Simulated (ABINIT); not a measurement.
# A GW chain in ABINIT: TlBiSe2 (R-3m), part 2 of 3

How does a plane-wave GW calculation on TlBiSe2 (R-3m) run from the first input to the gap?

ABINIT 10.8.3; PBEsol and many-body steps on it, plane waves. Known limits of the many-body steps: not at the basis limit; model gap, bands may invert with spin-orbit coupling; mesh may overstate the screening; no spin-orbit coupling.

So far. Step 2 (Ground state): The gap is direct, at Γ.

### 3. Bands along the symmetry lines

Level of this step: DFT, PBEsol, plane waves, norm-conserving pseudopotentials (ABINIT).

Levels along a band path, at the cheap level, show where the edges lie and whether the meshes to come will hold them.

run.abi

```
acell 3*1.0 Angstrom
rprim 
  2.141164201300 1.236201728000 7.584980690000
  -2.141164201300 1.236201728000 7.584980690000
  0.000000000000 -2.472403456000 7.584980690000
ntypat 3
znucl 81 83 34
natom 4
typat 1 2 3 3
xred 
  0.500000000000 0.500000000000 0.500000000000
  0.000000000000 0.000000000000 0.000000000000
  0.738803630000 0.738803630000 0.738803630000
  0.261196370000 0.261196370000 0.261196370000
pp_dirpath "pseudos"
pseudos "Tl.upf, Bi.upf, Se.upf"
ecut 48
iscf -2
irdden 1
kptopt 0
nkpt 31
kpt 
  0.00000000 0.00000000 0.00000000
  0.12500000 0.12500000 0.12500000
  0.25000000 0.25000000 0.25000000
  0.37500000 0.37500000 0.37500000
  0.50000000 0.50000000 0.50000000
  0.57890624 0.42109376 0.50000000
  0.65781249 0.34218751 0.50000000
  0.73671873 0.26328127 0.50000000
  0.81562497 0.18437503 0.50000000
  0.50000000 -0.18437503 0.18437503
  0.50000000 -0.13828127 0.13828127
  0.50000000 -0.09218751 0.09218751
  0.50000000 -0.04609376 0.04609376
  0.50000000 0.00000000 0.00000000
  0.37500000 0.00000000 0.00000000
  0.25000000 0.00000000 0.00000000
  0.12500000 0.00000000 0.00000000
  0.00000000 0.00000000 0.00000000
  0.08554688 -0.08554688 0.00000000
  0.17109376 -0.17109376 0.00000000
  0.25664064 -0.25664064 0.00000000
  0.34218752 -0.34218752 -0.00000000
  0.65781248 0.00000000 0.34218752
  0.61835936 0.00000000 0.38164064
  0.57890624 0.00000000 0.42109376
  0.53945312 0.00000000 0.46054688
  0.50000000 0.00000000 0.50000000
  0.37500000 0.00000000 0.37500000
  0.25000000 0.00000000 0.25000000
  0.12500000 0.00000000 0.12500000
  0.00000000 0.00000000 0.00000000
istwfk *1
nband 53
nbdbuf 2
tolwfr 1e-08
nstep 40
prtwf 0
prtvol 0
indata_prefix "in"
outdata_prefix "out"
tmpdata_prefix "tmp"
```

Run with:

```
$ OMP_NUM_THREADS=1 mpirun -n 8 abinit run.abi > log
```

Numbers of over 12 decimals in the logs are rounded to 6 here.

Log:

```text
.Version 10.8.3 of ABINIT. v10.8.2 released Aug 2026.

 Symmetries : space group R-3 m (#166); Bravais hR (rhombohedral)
[... echo of the input left out ...]
== DATASET  1 ==================================================================
-   mpi_nproc: 8, omp_nthreads: 1 (-1 if OMP is not activated)

--- !DatasetInfo
iteration_state: {dtset: 1, }
dimensions: {natom: 4, nkpt: 31, mband: 53, nsppol: 1, nspinor: 1, nspden: 1, mpw: 13011, }
cutoff_energies: {ecut:  48.0, pawecutdg:  -1.0, }
electrons: {nelect:   9.20000000E+01, charge:   0.00000000E+00, occopt:   1.00000000E+00, tsmear:   1.00000000E-02, }

 Real(R)+Recip(G) space primitive vectors, cartesian coordinates (Bohr,Bohr^-1):
 R(1)=  4.0462139  2.3360827 14.3335362  G(1)=  0.1235723  0.0713445  0.0232555
 R(2)= -4.0462139  2.3360827 14.3335362  G(2)= -0.1235723  0.0713445  0.0232555
 R(3)=  0.0000000 -4.6721654 14.3335362  G(3)=  0.0000000 -0.1426890  0.0232555
 Unit cell volume ucvol=  8.1290848E+02 bohr^3
 Angles (23,13,12)=  3.11371524E+01  3.11371524E+01  3.11371524E+01 degrees

 getcut: wavevector=  0.0000  0.0000  0.0000  ngfft=  96  96  96
         ecut(hartree)=     48.000   => boxcut(ratio)=   2.04178

--- Pseudopotential description ------------------------------------------------
- Tl Generated using ONCVPSP code by D. R. Hamann
- 81.00000  21.00000  180301                  znucl, zion, pspdat
12 -116133 2 -1 2008                          pspcod,pspxc,lmax,lloc,mmax
     nproj     2     2     2
  pspatm : epsatm=   25.94155489
         --- l  ekb(1:nproj) -->
             0   16.578515    1.971474
             1    7.687221    1.303279
             2    3.866537    0.545680
 pspatm: atomic psp has been read  and splines computed

- Bi Generated using ONCVPSP code by D. R. Hamann
- 83.00000  23.00000  180301                  znucl, zion, pspdat
12 -116133 2 -1 1472                          pspcod,pspxc,lmax,lloc,mmax
     nproj     2     2     2
  pspatm : epsatm=   28.42398882
         --- l  ekb(1:nproj) -->
[...]
pspatm: atomic psp has been read  and splines computed

- Se Generated using ONCVPSP code by D. R. Hamann
- 34.00000  24.00000  180301                  znucl, zion, pspdat
12 -116133 2 -1 1198                          pspcod,pspxc,lmax,lloc,mmax
     nproj     2     2     2
  pspatm : epsatm=   25.27915816
         --- l  ekb(1:nproj) -->
[...]
pspatm: atomic psp has been read  and splines computed

--------------------------------------------------------------------------------

================================================================================
 prteigrs : about to open file out_EIG
 Non-SCF case, kpt    1 (  0.00000  0.00000  0.00000), residuals and eigenvalues=
  4.63E-09  7.97E-09  3.24E-09  2.84E-09  6.12E-09  4.33E-09  9.24E-09  4.07E-09
  9.23E-09  3.97E-09  1.95E-09  4.02E-09  2.60E-09  1.51E-09  4.93E-09  3.75E-09
[...]
Non-SCF case, kpt   30 (  0.12500  0.00000  0.12500), residuals and eigenvalues=
[...]
Non-SCF case, kpt   31 (  0.00000  0.00000  0.00000), residuals and eigenvalues=
[...]
-1.6347E-01 -1.6347E-01 -1.1270E-01  2.6386E-02  1.5851E-01  1.6030E-01
  1.6030E-01  1.8375E-01  1.8375E-01  2.3062E-01  2.3582E-01  2.9115E-01
[...]
--- !ResultsGS
iteration_state: {dtset: 1, }
comment   : Summary of ground state results
lattice_vectors:
- [  4.0462139,   2.3360827,  14.3335362, ]
- [ -4.0462139,   2.3360827,  14.3335362, ]
- [  0.0000000,  -4.6721654,  14.3335362, ]
lattice_lengths: [  15.07579,   15.07579,   15.07579, ]
lattice_angles: [ 31.137,  31.137,  31.137, ] # degrees, (23, 13, 12)
lattice_volume:   8.1290848E+02
convergence: {deltae:  0.000E+00, res2:  0.000E+00, residm:  9.985E-09, diffor:  0.000E+00, }
etotal    :  -1.09974765E+03
entropy   :   0.00000000E+00
fermie    :   2.30618568E-01
cartesian_stress_tensor: null
pressure_GPa: null
xred      :
- [  5.0000E-01,   5.0000E-01,   5.0000E-01, Tl]
- [  0.0000E+00,   0.0000E+00,   0.0000E+00, Bi]
- [  7.3880E-01,   7.3880E-01,   7.3880E-01, Se]
- [  2.6120E-01,   2.6120E-01,   2.6120E-01, Se]
cartesian_forces: null
force_length_stats: {min: null, max: null, mean: null, }

 Integrated electronic density in atomic spheres:
 ------------------------------------------------
 Atom  Sphere_radius  Integrated_density
[...]
================================================================================

 ----iterations are completed or convergence reached----

 Mean square residual over all n,k,spin=   50.022E-10; max=  99.855E-10
 reduced coordinates (array xred) for    4 atoms
[...]
0.738803630000      0.738803630000      0.738803630000
       0.261196370000      0.261196370000      0.261196370000

 cartesian coordinates (angstrom) at end:
    1      0.000000     0.000000    11.377471
    2      0.000000     0.000000     0.000000
    3      0.000000    -0.000000    16.811434
    4     -0.000000     0.000000     5.943508
 length scales=  1.889726125908  1.889726125908  1.889726125908 bohr
              =  1.000000000000  1.000000000000  1.000000000000 angstroms
 prteigrs : about to open file out_EIG
 Eigenvalues (hartree) for nkpt=  31  k points:
 kpt#   1, nband= 53, wtk=  1.00000, kpt=  0.0000  0.0000  0.0000 (reduced coord)
[...]
kpt#   2, nband= 53, wtk=  1.00000, kpt=  0.1250  0.1250  0.1250 (reduced coord)
[...]
kpt#   3, nband= 53, wtk=  1.00000, kpt=  0.2500  0.2500  0.2500 (reduced coord)
[...]
kpt#  30, nband= 53, wtk=  1.00000, kpt=  0.1250  0.0000  0.1250 (reduced coord)
[...]
0.32019    0.39238    0.39281    0.41494    0.46272
 kpt#  31, nband= 53, wtk=  1.00000, kpt=  0.0000  0.0000  0.0000 (reduced coord)
[...]
-0.22570   -0.16598   -0.16598   -0.16464   -0.16347   -0.16347   -0.11270    0.02639
   0.15851    0.16030    0.16030    0.18375    0.18375    0.23062    0.23582    0.29115
   0.29115    0.41479    0.43501    0.43501    0.46518

== END DATASET(S) ==============================================================
================================================================================

 -outvars: echo values of variables after computation  --------
            nband          53
             nkpt          31
          spgroup         166
 [... the other variables as echoed above ...]

 Calculation completed.
```

Elapsed: 1.7 min, on 8 MPI ranks of Arm Neoverse V2, shared host; peak memory 1.6 GiB.

Numbers from this step:

```yaml
gap: 0.1415 eV
k_of_the_valence_top: 0, 0, 0
k_of_the_conduction_bottom: 0, 0, 0
least_direct_gap: 0.1415 eV
```

The gap is 0.141 eV, as in the run before at this level.

The electronic bands at the labelled points (eV, zero at the top of the highest filled band):

```
     point  band 43  band 44  band 45  band 46  band 47  band 48  band 49  band 50
         Γ    -1.91    -1.28    -1.28     0.00     0.14     1.65     1.65     5.01
   halfway    -1.79    -1.32    -1.32    -0.47     0.77     1.77     1.77     4.11
         T    -1.60    -1.37    -1.37    -0.71     1.24     1.91     1.91     3.40
   halfway    -2.26    -1.98    -1.23    -1.08     2.05     2.29     2.78     3.95
        H2    -3.32    -2.14    -1.46    -1.21     2.12     2.20     3.41     3.68
jump to H0    -3.32    -2.14    -1.46    -1.21     2.12     2.20     3.41     3.68
   halfway    -3.43    -2.47    -0.97    -0.78     1.64     1.88     3.55     3.88
         L    -2.65    -2.22    -1.99    -1.68     2.32     2.87     3.09     4.03
   halfway    -2.17    -1.45    -1.38    -0.81     1.76     1.98     2.56     4.15
         Γ    -1.91    -1.28    -1.28     0.00     0.14     1.65     1.65     5.01
   halfway    -2.63    -1.35    -0.76    -0.59     1.61     1.67     2.27     4.40
        S0    -3.45    -2.11    -1.62    -0.84     1.54     2.68     3.15     4.04
jump to S2    -3.45    -2.11    -1.62    -0.84     1.54     2.68     3.15     4.04
   halfway    -3.07    -2.10    -1.60    -0.73     0.99     2.38     2.87     4.01
         F    -3.24    -1.40    -1.30    -0.26     0.36     1.59     2.10     4.10
   halfway    -2.17    -1.59    -1.36    -1.04     1.99     2.51     2.55     3.86
         Γ    -1.91    -1.28    -1.28     0.00     0.14     1.65     1.65     5.01
```

### 4. Empty states on the mesh, 4×4×4 mesh, 280 bands

The sums over transitions need many empty states on a uniform mesh; this step solves for them.

run.abi

```
acell 3*1.0 Angstrom
rprim 
  2.141164201300 1.236201728000 7.584980690000
  -2.141164201300 1.236201728000 7.584980690000
  0.000000000000 -2.472403456000 7.584980690000
ntypat 3
znucl 81 83 34
natom 4
typat 1 2 3 3
xred 
  0.500000000000 0.500000000000 0.500000000000
  0.000000000000 0.000000000000 0.000000000000
  0.738803630000 0.738803630000 0.738803630000
  0.261196370000 0.261196370000 0.261196370000
pp_dirpath "pseudos"
pseudos "Tl.upf, Bi.upf, Se.upf"
ecut 48
ngkpt 4 4 4
nshiftk 1
shiftk 0 0 0
kptopt 1
chksymbreak 0
iscf -2
irdden 1
istwfk *1
nband 280
nbdbuf 24
tolwfr 1e-09
nstep 60
prtvol 0
indata_prefix "in"
outdata_prefix "out"
tmpdata_prefix "tmp"
```

Log:

```text
.Version 10.8.3 of ABINIT. v10.8.2 released Aug 2026.

 Symmetries : space group R-3 m (#166); Bravais hR (rhombohedral)
[... echo of the input left out ...]
== DATASET  1 ==================================================================
-   mpi_nproc: 8, omp_nthreads: 1 (-1 if OMP is not activated)
-    --> not optimal distribution: autoparal keyword recommended in input file <--

--- !DatasetInfo
iteration_state: {dtset: 1, }
dimensions: {natom: 4, nkpt: 13, mband: 280, nsppol: 1, nspinor: 1, nspden: 1, mpw: 12963, }
cutoff_energies: {ecut:  48.0, pawecutdg:  -1.0, }
electrons: {nelect:   9.20000000E+01, charge:   0.00000000E+00, occopt:   1.00000000E+00, tsmear:   1.00000000E-02, }

 Real(R)+Recip(G) space primitive vectors, cartesian coordinates (Bohr,Bohr^-1):
 R(1)=  4.0462139  2.3360827 14.3335362  G(1)=  0.1235723  0.0713445  0.0232555
 R(2)= -4.0462139  2.3360827 14.3335362  G(2)= -0.1235723  0.0713445  0.0232555
 R(3)=  0.0000000 -4.6721654 14.3335362  G(3)=  0.0000000 -0.1426890  0.0232555
 Unit cell volume ucvol=  8.1290848E+02 bohr^3
 Angles (23,13,12)=  3.11371524E+01  3.11371524E+01  3.11371524E+01 degrees

 getcut: wavevector=  0.0000  0.0000  0.0000  ngfft=  96  96  96
         ecut(hartree)=     48.000   => boxcut(ratio)=   2.04178

--- Pseudopotential description ------------------------------------------------
- Tl Generated using ONCVPSP code by D. R. Hamann
- 81.00000  21.00000  180301                  znucl, zion, pspdat
12 -116133 2 -1 2008                          pspcod,pspxc,lmax,lloc,mmax
     nproj     2     2     2
  pspatm : epsatm=   25.94155489
         --- l  ekb(1:nproj) -->
             0   16.578515    1.971474
             1    7.687221    1.303279
             2    3.866537    0.545680
 pspatm: atomic psp has been read  and splines computed

- Bi Generated using ONCVPSP code by D. R. Hamann
- 83.00000  23.00000  180301                  znucl, zion, pspdat
12 -116133 2 -1 1472                          pspcod,pspxc,lmax,lloc,mmax
     nproj     2     2     2
  pspatm : epsatm=   28.42398882
         --- l  ekb(1:nproj) -->
[...]
pspatm: atomic psp has been read  and splines computed

- Se Generated using ONCVPSP code by D. R. Hamann
- 34.00000  24.00000  180301                  znucl, zion, pspdat
12 -116133 2 -1 1198                          pspcod,pspxc,lmax,lloc,mmax
     nproj     2     2     2
  pspatm : epsatm=   25.27915816
         --- l  ekb(1:nproj) -->
[...]
pspatm: atomic psp has been read  and splines computed

--------------------------------------------------------------------------------

================================================================================
 prteigrs : about to open file out_EIG
 Non-SCF case, kpt    1 (  0.00000  0.00000  0.00000), residuals and eigenvalues=
  4.07E-10  7.33E-10  5.44E-10  1.04E-10  1.15E-10  1.28E-10  1.19E-10  9.77E-11
  9.08E-11  1.78E-10  1.98E-10  5.83E-10  5.07E-10  4.35E-10  8.25E-10  3.98E-10
  1.02E-10  6.41E-11  7.17E-11  9.93E-11  6.95E-11  5.25E-11  6.07E-11  7.75E-11
[...]
-7.3828E+00 -7.3828E+00 -5.4174E+00 -5.1657E+00 -5.1657E+00 -5.1655E+00
 -5.1655E+00 -5.1655E+00 -5.1655E+00 -4.4095E+00 -3.1400E+00 -3.1400E+00
 -3.1399E+00 -2.3905E+00 -2.3905E+00 -2.3896E+00 -1.5045E+00 -1.5045E+00
[...]
3.0533E+00  3.0533E+00  3.0810E+00  3.0810E+00  3.0889E+00  3.0889E+00
  3.0946E+00  3.1210E+00  3.1210E+00  3.1656E+00  3.1814E+00  3.1874E+00
  3.1986E+00  3.1993E+00  3.2046E+00  3.2094E+00
 prteigrs : prtvol=0 or 1, do not print more k-points.

--- !ResultsGS
iteration_state: {dtset: 1, }
comment   : Summary of ground state results
lattice_vectors:
- [  4.0462139,   2.3360827,  14.3335362, ]
- [ -4.0462139,   2.3360827,  14.3335362, ]
- [  0.0000000,  -4.6721654,  14.3335362, ]
lattice_lengths: [  15.07579,   15.07579,   15.07579, ]
lattice_angles: [ 31.137,  31.137,  31.137, ] # degrees, (23, 13, 12)
lattice_volume:   8.1290848E+02
convergence: {deltae:  0.000E+00, res2:  0.000E+00, residm:  9.967E-10, diffor:  0.000E+00, }
etotal    :  -1.09974765E+03
entropy   :   0.00000000E+00
fermie    :   2.30618568E-01
cartesian_stress_tensor: null
pressure_GPa: null
xred      :
- [  5.0000E-01,   5.0000E-01,   5.0000E-01, Tl]
- [  0.0000E+00,   0.0000E+00,   0.0000E+00, Bi]
- [  7.3880E-01,   7.3880E-01,   7.3880E-01, Se]
- [  2.6120E-01,   2.6120E-01,   2.6120E-01, Se]
cartesian_forces: null
force_length_stats: {min: null, max: null, mean: null, }

 Integrated electronic density in atomic spheres:
 ------------------------------------------------
 Atom  Sphere_radius  Integrated_density
[...]
================================================================================

 ----iterations are completed or convergence reached----

 Mean square residual over all n,k,spin=   41.243E-11; max=  99.666E-11
 reduced coordinates (array xred) for    4 atoms
[...]
0.738803630000      0.738803630000      0.738803630000
       0.261196370000      0.261196370000      0.261196370000

 cartesian coordinates (angstrom) at end:
    1      0.000000     0.000000    11.377471
    2      0.000000     0.000000     0.000000
    3      0.000000    -0.000000    16.811434
    4     -0.000000     0.000000     5.943508
 length scales=  1.889726125908  1.889726125908  1.889726125908 bohr
              =  1.000000000000  1.000000000000  1.000000000000 angstroms
 prteigrs : about to open file out_EIG
 Eigenvalues (hartree) for nkpt=  13  k points:
 kpt#   1, nband=280, wtk=  0.01563, kpt=  0.0000  0.0000  0.0000 (reduced coord)
[...]
3.05326    3.05326    3.08098    3.08098    3.08887    3.08887    3.09458    3.12096
   3.12096    3.16559    3.18142    3.18745    3.19860    3.19932    3.20465    3.20944
 prteigrs : prtvol=0 or 1, do not print more k-points.

== END DATASET(S) ==============================================================
================================================================================

 -outvars: echo values of variables after computation  --------
            nband         280
             nkpt          13
          spgroup         166
 [... the other variables as echoed above ...]

 Calculation completed.
```

The job ended after 7.7 min (8 MPI ranks; peak memory 2.1 GiB).

This step gave:

* gap: 0.1415 eV
* k of the valence top: 0, 0, 0
* k of the conduction bottom: 0, 0, 0
* least direct gap: 0.1415 eV
* k points computed: 13
* lowest point of the top converged band, above the valence top: 74.7976 eV

On this mesh the gap is 0.141 eV.

### 5. Screening, 4×4×4 mesh, 131 bands, screening to 114.3 eV

The RPA dielectric matrix is built and inverted for each q.

This step: RPA screening on PBEsol, plane waves, norm-conserving pseudopotentials.

run.abi, as its differences from that of step 4:

```diff
@@ -22,10 +22,11 @@
 chksymbreak 0
-iscf -2
-irdden 1
 istwfk *1
-nband 280
-nbdbuf 24
-tolwfr 1e-09
-nstep 60
-prtvol 0
+occopt 1
+irdwfk 1
+optdriver 3
+nband 131
+ecuteps 4.2
+inclvkb 2
+awtr 1
+symchi 1
 indata_prefix "in"
@@ -33 +34,2 @@
 tmpdata_prefix "tmp"
+gwmem 10
```

Run with:

```
$ OMP_NUM_THREADS=2 mpirun -n 4 abinit run.abi > log
```

Log:

```text
.Version 10.8.3 of ABINIT. v10.8.2 released Aug 2026.

 Symmetries : space group R-3 m (#166); Bravais hR (rhombohedral)
[... echo of the input left out ...]
== DATASET  1 ==================================================================
-   mpi_nproc: 4, omp_nthreads: 2 (-1 if OMP is not activated)

--- !DatasetInfo
iteration_state: {dtset: 1, }
dimensions: {natom: 4, nkpt: 13, mband: 131, nsppol: 1, nspinor: 1, nspden: 1, mpw: 12963, }
cutoff_energies: {ecut:  48.0, pawecutdg:  -1.0, }
electrons: {nelect:   9.20000000E+01, charge:   0.00000000E+00, occopt:   1.00000000E+00, tsmear:   1.00000000E-02, }

 SCREENING: Calculation of the susceptibility and dielectric matrices

 Based on a program developped by R.W. Godby, V. Olevano, G. Onida, and L. Reining.
 Incorporated in ABINIT by V. Olevano, G.-M. Rignanese, and M. Torrent.
.Using double precision arithmetic ; gwpc =  8

[... cell and pseudopotentials left out ...]
--------------------------------------------------------------------------------

 ==== K-mesh for the wavefunctions ====
 Number of points in the irreducible wedge :    13
[... list of points left out ...]
 Together with 12 symmetry operations and time-reversal symmetry
 yields    64 points in the full Brillouin Zone.

 ==== Q-mesh for the screening function ====
 Number of points in the irreducible wedge :    13
[... list of points left out ...]
 Together with 12 symmetry operations and time-reversal symmetry
 yields    64 points in the full Brillouin Zone.

 setmesh: FFT mesh size selected  =    64x   64x   64
          total number of points  =       262144

 vcoul_init : cutoff-mode = AUXILIARY_FUNCTION
 q-points for optical limit:   1
     1)      0.000010    0.000020    0.000030

- screening: taking advantage of time-reversal symmetry
- Maximum band index for partially occupied states nbvw = 46
- Remaining bands to be divided among processors   nbcw = 85
- Number of bands treated by each node ~21

 Number of electrons calculated from density =   92.0000; Expected =   92.0000
 average of density, n =  0.113174
 r_s =    1.2825
 omega_plasma =   32.4510 [eV]

 calculating chi0 at frequencies [eV] :
  1    0.000000E+00    0.000000E+00
  2    0.000000E+00    3.245104E+01

--------------------------------------------------------------------------------
  q-point number  1        q = ( 0.000000, 0.000000, 0.000000) [r.l.u.]
--------------------------------------------------------------------------------
[... chi0 elements left out ...]
 For q-point:  0.000010 0.000020 0.000030
  dielectric constant =  86.7810
  dielectric constant without local fields =  96.1323

  Average fulfillment of the sum rule on Im[epsilon] for q-point    1 :     38.55  [%]
[... wings left out ...]
  q-point number  2        q = ( 0.250000, 0.000000, 0.000000) [r.l.u.]
--------------------------------------------------------------------------------
[... chi0 elements left out ...]
  Average fulfillment of the sum rule on Im[epsilon] for q-point    2 :     43.73  [%]

 [... 11 further q-points ...]
```

The job ended after 38 min (4 MPI ranks; peak memory 1.8 GiB).

Numbers from this step:

* ε∞ with local fields, on this mesh, along the program's q direction: 86.78
* the same without local fields: 96.13
* plasma frequency: 32.45 eV
* plane waves in the screening matrix: 337

Local fields lower ε∞ by 10 %.

[end of part 2 of 3]

[Paths, hosts, dates, memory and timing lines, banners, echoed tables and standing remarks are left out of the program output.]

[Logs are printed without paths, hosts, clocks, repeated set-up lines and the standing remarks that a program may print on its own settings, such as how far it seeks lower states.]

[Runs of the session that timed out or met a known fault of the program may be left out.]

[Hosts, paths, dates, database ids (printed as entryN), source tags and the programs' standing remarks are cut or masked in the printed files.]

[G0W0 gaps are taken among the corrected bands and points alone; a level outside them can change the order at an edge.]

[Where the unnamed code stands beside ABINIT at settings called matched, ABINIT's density can come from a denser mesh and the files from another edition; pairs whose starting gaps differed by over 0.03 eV were left out, so agreement reads better than it is.]
